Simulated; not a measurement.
# Y_Zn in ZnO (P6_3mc), charge −1, part 2 of 2

Aim: the structure, spin and electronic states of Y_Zn in ZnO (P6_3mc) with charge −1. The model is a cell of 72 host atoms with 1 Zn taken out and 1 Y put in.

Plane-wave PAW DFT, r2SCAN; relaxation and single points of a defect supercell at fixed charge in a uniform background.

So far: The starting structure; Geometry, r2SCAN.

## (3) Single point

Level of this step: plane-wave PAW DFT, r2SCAN; single point of a charged defect supercell on the structure relaxed with r2SCAN; PAW set soft_1.

The relaxed structure is kept and the sampling changed to a 2×2×2 shifted mesh. This run also reports how far each state near the gap is spread.

The sampling is now a 2×2×2 shifted mesh.

The input, qm1.point/input.yaml:

```yaml
crystal:
  checkpoint: "../qm1.relax.run"
  host: checkpoint
total_charge: -1
basis:
  ecutwfc: 500
  xc_grid: 2
hamiltonian:
  xc: r2scan
  pseudopotentials: { kind: paw, paw: { folder: soft_1 } }
kpoints:
  mp_grid: { grid: [2, 2, 2], shift: [0.5, 0.5, 0.5] }
scf:
  occupations: { method: fermi_dirac, width: 0.01 }
  max_iter: 60
output:
  forces: true
  eigenvalues: true
  charged_corrections:
    epsilon: [5.3, 5.3, 5.34]
    static_epsilon: [10.07, 10.07, 10.93]
    defect_position: [0.444444, 0.555556, 0.500209]
  eigenstates: { localisation: true }
  populations: true
  band_densities: [{ bands: [v1, v1] }, { bands: [c1, c1] }]
  write_density: true
  write_potential: true
  volumetric_format: npy
checkpoint:
  read: "../qm1.relax.run"
  write: "../qm1.point.run"
  compress: false
  write_wavefunctions: false
  write_every: 100000
```

Run with:

```sh
> dft run input.yaml --threads 4 --pin off --max-ram 15073MiB --backend cpu --events-out ev --progress --plain --runs-dir out
```

Numbers of over 12 decimals in the logs are rounded to 6 here.

The log of the run:

```text
[...]
crystal.checkpoint: the structure is that of <dir>, a `relax` run, at its step 8: its result, under r2scan at a charge of -1 e; 72 atoms read, 0 with a starting moment; crystal.structure_sha256 for this input is
[...]
Crystal: 72 atoms, lattice volume = 850.248 Å³
Basis set: ecut = 500 eV, 21561 PW (Γ), exchange–correlation on 144×144×160 points (8 copies of the dense FFT grid, shifted against one another)
Bands: 396, of which v1, the nominal top of the filled ones, is band 324 counted from 1 (323 counted from 0)
Symmetry: 1 space group operations
[...]
k-points: 4 of 8 (time reversal used)
[...]
SCF iter   7: F=-140745.331493 eV  HF=-140745.331493 eV  |F-HF|=3.00e-8  |Δ(HF+E_count)|=   3.21e-8  Δρ=2.90e-6  dr2=5.48e-8  dr2_τ=3.91e-9  ethr=1.54e-11  ⟨swp⟩=9.2  Hψ=11706  notcnv=0
SCF 1 converged in 7 iterations: F = -140745.331493 eV  dr2 = 5.48e-8
[...]
SCF converged after 7 iterations
Free energy (F): -140745.331493 eV
[...]
Internal energy: -140745.331493 eV  (E = F + TS)
E sigma→0 (E₀):  -140745.331493 eV
Fermi energy:    10.121707 eV
[...]
--- Forces (eV/Å), atoms counted from 1 ---
  atom   1  Zn    -0.00720352     0.00790536     0.00435799
  atom   2  Zn     0.01129698    -0.00286916     0.00935091
  [... 8 atoms left out ...]
  atom  11  O      0.00336036    -0.01256286     0.01310242
  [... 1 atom left out ...]
  atom  13  Zn    -0.00288760     0.00197268     0.01174886
  [... 16 atoms left out ...]
  atom  30  Zn     0.01787231     0.00578619     0.00292103
  [... 4 atoms left out ...]
  atom  35  O     -0.01652545    -0.01021080    -0.01149562
  atom  36  O      0.01386859    -0.00081719     0.00231213
  atom  37  Zn    -0.00374099     0.00076098     0.00269238
  atom  38  Y      0.02854826     0.02549095    -0.02570655
  [... 1 atom left out ...]
  atom  40  O      0.00100936     0.00482218     0.00267627
  [... 2 atoms left out ...]
  atom  43  O     -0.00495963     0.00065506     0.02352765
  [... 1 atom left out ...]
  atom  45  Zn    -0.00656259    -0.00203469     0.00541064
  [... 27 atoms left out ...]
  max |Σ_I F_I| component: 1.50e-2 eV/Å
[...]
F Makov-Payne    = n/a  (the rows are of the electrons' constant alone; dft place-levels tells what screens the charge)
[...]
--- Band table (eV) ---
[...]
[... further k-points left out ...]
--- Löwdin populations: 72 sites ---
  site symbol       q [e]
     0     Zn     10.5462
     1     Zn     10.5486
  [... 8 atoms left out ...]
    10      O      7.1226
  [... 1 atom left out ...]
    12     Zn     10.5461
  [... 16 atoms left out ...]
    29     Zn     10.5393
  [... 4 atoms left out ...]
    34      O      7.1232
    35      O      7.2936
    36     Zn     10.5447
    37      Y     10.0892
  [... 1 atom left out ...]
    39      O      7.1310
  [... 2 atoms left out ...]
    42      O      7.1228
  [... 1 atom left out ...]
    44     Zn     10.5463
  [... 27 atoms left out ...]
  spilling = 0.009111 (of n_electrons = 648.000000)
--- Band densities, each state counted as filled ---
  window                                       electrons  max residual (eV)  cut levels
  bands: [v1, v1]                               2.000000             1.8e-9           0
  bands: [c1, c1]                               2.000000             1.2e-4           0
```

Elapsed: 4 min, on 4 threads of Arm Neoverse V1, shared host; peak memory 7.5 GiB; 16 min of CPU time.

Under r2SCAN at a 2×2×2 shifted mesh the largest force component on this structure is 0.03 eV/Å.

From eigenstates.tsv, first k-point; energies on the run's zero. The participation number counts the atoms that a state is spread over, of 72; bands count from 0.

```tsv
spin	band	energy (eV)	occupation	participation	largest share on	share
both	318	6.721	2.00	55.7	O15	0.04
both	319	6.735	2.00	53.2	O31	0.04
both	320	6.741	2.00	54.7	O44	0.04
both	321	6.878	2.00	55.7	O51	0.03
both	322	6.952	2.00	53.2	O55	0.04
both	323	9.746	2.00	70.8	O24	0.02
both	324	10.611	0.00	59.0	Zn22	0.03
both	325	10.641	0.00	58.9	Zn13	0.03
both	326	10.914	0.00	69.5	O64	0.02
both	327	11.528	0.00	57.2	O3	0.03
both	328	11.560	0.00	58.0	O52	0.03
```

Under r2SCAN at the first k-point of a 2×2×2 shifted mesh, the highest filled state is spread over 71 of 72 atoms, and the lowest empty one, 0.86 eV above it, is spread over 59 of 72 atoms.

Valence electrons by atom (Löwdin), nearest atoms first, with the excess over far atoms of the same element, which can also hold differences between inequivalent host sites (the log counts sites from 0):

```tsv
atom	distance from the centre (Å)	electrons	excess
Y38	0.09	10.089	-
O40	2.06	7.131	-0.196
O35	2.14	7.123	-0.204
O43	2.14	7.123	-0.204
O11	2.15	7.123	-0.204
O36	3.08	7.294	-0.033
Zn37	3.29	10.545	-0.005
Zn45	3.29	10.546	-0.004
```

Smooth density of the highest filled band in the ac plane at fractional y = 0.556, through the centre, with atoms of Zn and O and Y within 0.45 Å of it.

Ten steps, logarithmic in the rise over the least value, from '0' (0.02 × 1e-2 Å⁻³) to '9' (3.34 × 1e-2 Å⁻³), each cell a mean:
```
234433211233333211233433211
234443111234443111234443111
234443222233433222344443211
344444443332233344444444333
432234554310013455432234455
323422454215641354323422455
258972343159972344258972344
259983243247862343269973344
236752344323322343236642344
432223444320012344332223444
443345444311211344443334444
325634433114531233434633333
224423322014430122233432211
234433211101101111233443111
234433222222223222234443211
333333333333333433333333333
432223444422223444432223444
323422454325642454323422454
258862344259973344248862344
169972243259973243259973233
236641344224532343236642233
322223444432234444322223343
442234444443445444443234444
335634323435644322334634333
```
Columns run along a (9.7 Å), rows up along c (10.4 Å). Atoms in or near the plane, at fractional coordinates: Zn at (0.11, 0.00), O at (0.11, 0.19), Zn at (0.10, 0.50), O at (0.11, 0.69), Zn at (0.44, 0.01), O at (0.44, 0.20), Y at (0.44, 0.49), O at (0.44, 0.70), Zn at (0.78, 0.00), O at (0.78, 0.19), Zn at (0.79, 0.50), O at (0.78, 0.69).

Smooth density of the lowest empty band in the ac plane at fractional y = 0.556, through the centre, with atoms of Zn and O and Y within 0.45 Å of it.

Ten steps, logarithmic in the rise over the least value, from '_' (0.02 × 1e-2 Å⁻³) to '@' (4.56 × 1e-2 Å⁻³), each cell a mean:
```
::::--==::....____..::::------::....::----==--::..__..
::--------::..____..--======--::....::========::..____
::--------::........::--------::::::--====++==--::....
----::::::::::::..::::::::::----==============--------
--::......::::::::..________::====++==----::----======
::..--==--::::--::....==++==..--====--::==++::::======
..++%%%%**::::::::..==##@@##--::====::==%%@@**::--==--
..**@@@@**::::::::::==**%%##--::----..++@@@@##::--==--
..--****==..::::::..::====--..::----::--**##++::--==--
--::......::::::::....::::....--======--::::--========
==--::::::::::::....__----....----======------========
--::====..::::::....__::==--..::----====--**----------
::::==--::::::........::==--__..::::------==--::::....
::--==----::....______----..__....::::--======--..____
::------::::....______........::::::::--======--::....
----::::::................::::------------------------
--::..__....::::::::::::::..::--======--::::::--======
::..--==::..::----::::==++==..--====--::--==--::======
..++%%%%++::::----::--##@@##--::====::==%%@@**::--==--
..**@@%%**::::----::--%%@@##--::==--..++@@@@**::::--::
..--****==..::::::::..==++--..--====::--**##==..::--::
::..........::::----::::..::========----::::::--------
--::......::::::::----::----============--::--====----
--::====..::......::::--++--====----==--==++::----::::
```
Columns run along a (9.7 Å), rows up along c (10.4 Å). Atoms in or near the plane, at fractional coordinates: Zn at (0.11, 0.00), O at (0.11, 0.19), Zn at (0.10, 0.50), O at (0.11, 0.69), Zn at (0.44, 0.01), O at (0.44, 0.20), Y at (0.44, 0.49), O at (0.44, 0.70), Zn at (0.78, 0.00), O at (0.78, 0.19), Zn at (0.79, 0.50), O at (0.78, 0.69).

Valence density in the ac plane at fractional y = 0.556, through the centre, with atoms of Zn and O and Y within 0.45 Å of it. It is the smooth field of the valence electrons, not physical close to the nuclei.

Values in e/Å³, 13 rows by 16 columns, each cell a mean:
```
 0  6  4  0  0  0  2  4  1  0  0  1  8  2  0  0
 0  0  0  0  0  0  0  0  0  0  0  0  0  0  0  0
 0  0  0  0  0  0  0  0  0  0  0  0  0  0  0  0
 1  4  3  0  0  0  3  5  1  0  0  1  4  2  0  0
 0  3  2  0  0  0  2  3  1  0  0  1  3  1  0  0
 0  3  1  0  0  0  1  2  1  0  0  0  3  1  0  0
 1 16  8  0  0  1  3  3  2  0  0  1 18  6  0  0
 0  1  0  0  0  0  1  1  0  0  0  0  1  0  0  0
 0  0  0  0  0  0  0  0  0  0  0  0  0  0  0  0
 0  1  1  0  0  0  1  2  1  0  0  0  1  1  0  0
 1  5  4  0  0  0  3  5  1  0  0  1  6  2  0  0
 0  1  1  0  0  0  0  1  0  0  0  0  1  1  0  0
 1 11  7  0  0  0  6 16  1  0  0  1 14  3  0  0
```
Columns run along a (9.7 Å), rows up along c (10.4 Å). Atoms in or near the plane, at fractional coordinates: Zn at (0.11, 0.00), O at (0.11, 0.19), Zn at (0.10, 0.50), O at (0.11, 0.69), Zn at (0.44, 0.01), O at (0.44, 0.20), Y at (0.44, 0.49), O at (0.44, 0.70), Zn at (0.78, 0.00), O at (0.78, 0.19), Zn at (0.79, 0.50), O at (0.78, 0.69).

## (4) What came out

| Quantity | Value |
| --- | --- |
| charge | −1 |
| total moment | none, the run has no spin polarisation |
| energy gained in the first finished relaxation of this state as set up | 2.33 eV, from the randomly displaced start |
| largest displacement from the ideal sites | 0.18 Å |
| neighbours of Y38 | O 2.12, O 2.12, O 2.12, O 2.15, O 2.99, Zn 3.25, Zn 3.25, Zn 3.26, Zn 3.30, Zn 3.30, Zn 3.31, Zn 3.31 Å |
| move of Y38 off its site | 0.08 Å |
| highest filled state at the first k-point | spread over 71 of 72 atoms |
| lowest empty state at the first k-point | 0.86 eV above it, spread over 59 of 72 atoms |

In words: At charge −1 the cell relaxes by 2.33 eV from its start (a figure that depends in part on that start) in its first finished relaxation; after the last one (r2SCAN) atoms stand up to 0.18 Å from the ideal sites; at the first k-point the highest filled state is spread over 71 of 72 atoms and the lowest empty one lies 0.86 eV above it. The energy fell by 2.331 eV from the randomly displaced start; against the sites as typed, O11 ends farthest off, by 0.18 Å, once the mean shift is taken out. Limits: r2SCAN makes the gap too small and tends to spread out bound carriers.

[Logs are printed without paths, hosts, clocks, repeated set-up lines and the standing remarks that a program may print on its own settings, such as how far it seeks lower states.]

[Hosts, paths, dates, database ids (printed as entryN), source tags and the programs' standing remarks are cut or masked in the printed files.]

[A defect's name tells the site on which it was built; relaxed atoms can leave that site.]

[For some hosts the program warned that the k-mesh of the response run may be too coarse for force constants and the static dielectric constant; such warnings are not shown here.]
